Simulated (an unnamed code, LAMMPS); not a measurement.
# Liquid CsBr at 1100 K (100 atoms): atom by atom

100 atoms (50 Cs, 50 Br) placed at random at 3.16 g/cm³, melted at 1800 K for 10 ps at fixed volume with the Lennard-Jones and Coulomb ion parameters for SPC/E (Joung and Cheatham, J. Phys. Chem. B 112, 9020 (2008)), full charges. Snapshot at the end of a hold of 20 ps at 1100 K and fixed volume.

This is the geometry as built. Method: Kohn-Sham DFT, BLYP, PAW (set soft_2), plane waves (unnamed code); cutoff 420 eV, Γ point, fermi-dirac smearing of 0.05 eV; density 3.16 g/cm³.

Cell vectors (Å):

```
17.749 0.000 0.000
0.000 17.749 0.000
0.000 0.000 17.749
```

Positions (Å):

```
1 Cs 14.970 7.763 3.862
2 Cs 0.167 13.254 13.158
3 Cs 11.552 14.790 3.844
4 Cs 11.671 16.844 9.041
5 Cs 8.438 0.759 11.971
6 Cs 5.710 15.810 12.825
7 Cs 7.122 4.278 14.185
8 Cs 1.788 16.681 3.743
9 Cs 1.096 8.393 9.582
10 Cs 10.648 3.177 6.963
11 Cs 11.368 6.134 16.054
12 Cs 8.526 6.302 10.814
13 Cs 5.404 3.951 3.927
14 Cs 0.776 3.312 2.560
15 Cs 2.463 8.692 16.767
16 Cs 14.868 2.325 13.306
17 Cs 2.081 7.913 4.074
18 Cs 10.137 4.061 1.983
19 Cs 6.234 15.270 6.798
20 Cs 1.109 12.376 0.627
21 Cs 13.311 14.952 14.996
22 Cs 8.861 1.129 17.144
23 Cs 14.153 5.909 9.559
24 Cs 14.682 5.056 16.794
25 Cs 14.280 12.073 10.333
26 Cs 16.702 17.663 17.162
27 Cs 6.299 6.935 1.316
28 Cs 6.043 9.227 13.680
29 Cs 10.297 9.927 1.496
30 Cs 15.466 9.152 14.108
31 Cs 0.935 5.749 13.261
32 Cs 6.583 12.556 3.352
33 Cs 8.145 14.686 16.078
34 Cs 2.072 17.034 7.579
35 Cs 11.637 11.399 7.474
36 Cs 5.793 8.431 6.451
37 Cs 8.641 12.490 11.161
38 Cs 14.450 2.253 4.672
39 Cs 8.007 0.466 4.378
40 Cs 10.818 7.499 4.205
41 Cs 2.171 12.579 9.679
42 Cs 17.224 11.330 5.769
43 Cs 2.369 4.342 16.535
44 Cs 4.231 15.992 17.297
45 Cs 11.383 10.149 13.998
46 Cs 14.327 12.496 1.717
47 Cs 0.424 3.584 7.511
48 Cs 0.724 0.790 12.458
49 Cs 15.536 16.256 7.329
50 Cs 4.987 2.483 8.411
51 Br 2.877 6.046 1.448
52 Br 4.767 6.302 14.837
53 Br 1.983 0.784 0.720
54 Br 3.490 14.351 2.749
55 Br 15.565 14.215 17.103
56 Br 1.515 10.074 12.693
57 Br 7.020 12.415 14.314
58 Br 17.470 5.712 10.160
59 Br 14.481 12.064 13.304
60 Br 15.869 17.070 13.893
61 Br 2.620 10.432 7.213
62 Br 7.709 0.225 8.522
63 Br 13.749 8.243 16.580
64 Br 15.879 2.839 0.675
65 Br 10.115 15.272 13.058
66 Br 12.655 10.537 3.856
67 Br 16.631 14.629 4.796
68 Br 17.687 6.985 15.988
69 Br 6.951 3.729 0.583
70 Br 17.468 0.972 5.254
71 Br 5.367 14.221 9.770
72 Br 3.213 5.989 6.223
73 Br 6.902 9.085 10.276
74 Br 6.695 3.082 11.102
75 Br 2.278 1.783 9.643
76 Br 13.049 5.489 3.443
77 Br 6.393 0.370 15.064
78 Br 17.063 10.429 2.463
79 Br 15.961 9.403 8.307
80 Br 9.070 14.018 5.534
81 Br 7.785 9.094 3.836
82 Br 11.124 6.613 7.363
83 Br 3.572 9.909 1.765
84 Br 10.989 1.020 3.726
85 Br 11.469 12.645 0.514
86 Br 11.464 11.011 11.121
87 Br 0.192 2.864 15.015
88 Br 9.151 7.761 13.880
89 Br 2.542 15.791 13.738
90 Br 8.062 15.712 1.347
91 Br 4.534 17.684 5.692
92 Br 14.047 6.271 13.127
93 Br 9.597 7.291 0.532
94 Br 12.788 14.080 8.167
95 Br 8.539 4.139 4.814
96 Br 17.541 14.474 9.357
97 Br 11.308 2.848 16.220
98 Br 13.782 1.207 7.886
99 Br 17.318 5.762 4.963
100 Br 11.203 2.055 10.314
```

Predict the forces and charges.

Columns: atom, q, fx, fy, fz (forces in eV/Å, q the intrinsic-atomic-orbital charge in e).

```
1 0.81 0.741 1.204 0.055
2 0.81 -0.230 0.301 0.130
3 0.83 0.570 0.254 -0.586
4 0.81 -1.003 0.191 0.501
5 0.79 0.996 -0.916 0.166
6 0.80 0.052 -0.469 -0.489
7 0.81 0.443 -0.305 0.471
8 0.78 -0.532 0.353 -0.154
9 0.80 0.725 0.656 -0.205
10 0.79 0.526 -0.317 0.654
11 0.78 -0.099 -0.157 -1.130
12 0.82 0.424 -0.271 -0.366
13 0.81 -0.636 -0.082 -0.118
14 0.78 0.028 0.347 0.460
15 0.81 0.374 0.163 -0.394
16 0.83 -0.712 0.659 -0.186
17 0.77 -0.636 0.928 -0.256
18 0.77 0.523 -0.141 -0.425
19 0.79 0.331 -0.494 0.275
20 0.82 0.193 0.338 0.056
21 0.80 -0.673 0.049 -0.390
22 0.81 -0.264 -0.644 0.498
23 0.81 -0.363 0.172 -0.110
24 0.80 0.016 0.579 -0.579
25 0.79 1.113 0.067 -1.430
26 0.79 0.024 -0.311 -0.012
27 0.79 -0.185 0.518 -0.143
28 0.80 -0.196 0.162 -0.209
29 0.81 0.136 1.476 0.476
30 0.79 0.908 -0.381 -0.246
31 0.81 0.353 0.016 -0.623
32 0.81 -0.099 -0.048 -0.206
33 0.81 0.768 0.344 -0.078
34 0.81 -0.677 -0.699 0.415
35 0.82 -0.684 -1.421 -0.614
36 0.82 -0.144 0.114 0.594
37 0.80 -0.737 0.328 -0.160
38 0.80 -0.330 0.307 -0.455
39 0.80 -0.736 -0.357 0.143
40 0.79 -0.673 0.376 0.409
41 0.81 1.117 -0.603 0.376
42 0.80 0.038 0.211 0.047
43 0.80 0.936 -0.151 0.367
44 0.81 -0.038 0.233 0.038
45 0.82 0.234 -0.022 1.423
46 0.79 0.792 -0.245 0.635
47 0.78 -0.137 0.382 -0.183
48 0.80 0.442 -0.337 -0.149
49 0.79 -0.013 -0.068 0.145
50 0.80 0.938 0.378 -0.746
51 -0.78 0.242 -0.190 0.372
52 -0.79 -0.664 0.282 0.175
53 -0.79 0.492 -0.217 -0.120
54 -0.81 0.692 -0.948 -0.562
55 -0.81 1.076 0.190 -0.037
56 -0.80 0.055 -0.021 0.170
57 -0.81 -0.461 -0.488 -0.335
58 -0.81 -0.395 -1.095 0.124
59 -0.80 0.052 0.725 1.375
60 -0.81 -0.222 -0.610 -0.163
61 -0.80 0.298 -0.127 -0.504
62 -0.79 0.195 -0.136 -0.303
63 -0.81 -0.320 0.742 0.859
64 -0.81 0.042 -0.786 0.938
65 -0.80 -0.051 0.106 0.005
66 -0.79 -0.060 0.000 0.706
67 -0.81 0.116 -0.241 -0.628
68 -0.79 -0.696 -0.095 0.454
69 -0.80 -0.235 -0.278 -0.003
70 -0.79 0.086 0.209 0.334
71 -0.80 -0.170 -0.172 0.216
72 -0.79 0.830 -0.958 0.773
73 -0.81 -0.232 0.304 -0.313
74 -0.81 -0.599 1.234 -0.090
75 -0.80 -0.680 -0.091 0.700
76 -0.81 -0.146 -1.753 -0.503
77 -0.80 -0.125 0.192 0.124
78 -0.79 -0.059 -0.430 0.053
79 -0.80 -0.577 0.047 0.054
80 -0.81 -0.417 -0.373 0.402
81 -0.79 -0.264 0.253 -0.051
82 -0.81 0.059 0.063 0.613
83 -0.81 0.616 0.609 0.184
84 -0.80 0.975 -0.115 -0.137
85 -0.81 -0.692 1.093 -0.867
86 -0.81 -0.317 -0.350 -1.225
87 -0.79 -0.956 -0.500 -0.595
88 -0.79 -0.294 -0.477 0.042
89 -0.80 -0.201 -0.108 0.300
90 -0.80 -0.200 0.283 0.740
91 -0.79 0.133 1.034 -0.743
92 -0.80 -0.118 -0.500 -0.192
93 -0.80 -0.958 -1.536 -0.017
94 -0.81 0.677 0.539 -0.388
95 -0.79 -0.730 0.346 0.029
96 -0.80 -0.629 0.578 0.204
97 -0.82 0.683 -0.013 -0.283
98 -0.81 0.405 0.819 -0.262
99 -0.80 -0.123 -0.408 0.058
100 -0.82 -0.077 0.699 0.625
```

The force components of 0.53 eV/Å r.m.s. hold both thermal displacement and the mismatch between the potential that made the cell and DFT. The network of bonds at the start is that of the classical potential that made the cell, and needn't be the one that DFT or experiment would give. Only the Γ point is sampled, in a cell whose shortest periodic width is 18 Å.

The r.m.s. force component is 0.530 eV/Å; the longest force, 1.83 eV/Å, acts on Br76.

The run (unnamed code, SCF and DOS, BLYP, CsBr, 100 atoms, k-mesh 1×1×1, cutoff 420 eV) took 56 s on 8 threads of Arm Neoverse V2, shared host.

[Logs are printed without paths, hosts, clocks, repeated set-up lines and the standing remarks that a program may print on its own settings, such as how far it seeks lower states.]

[Hosts, paths, dates, database ids (printed as entryN), source tags and the programs' standing remarks are cut or masked in the printed files.]
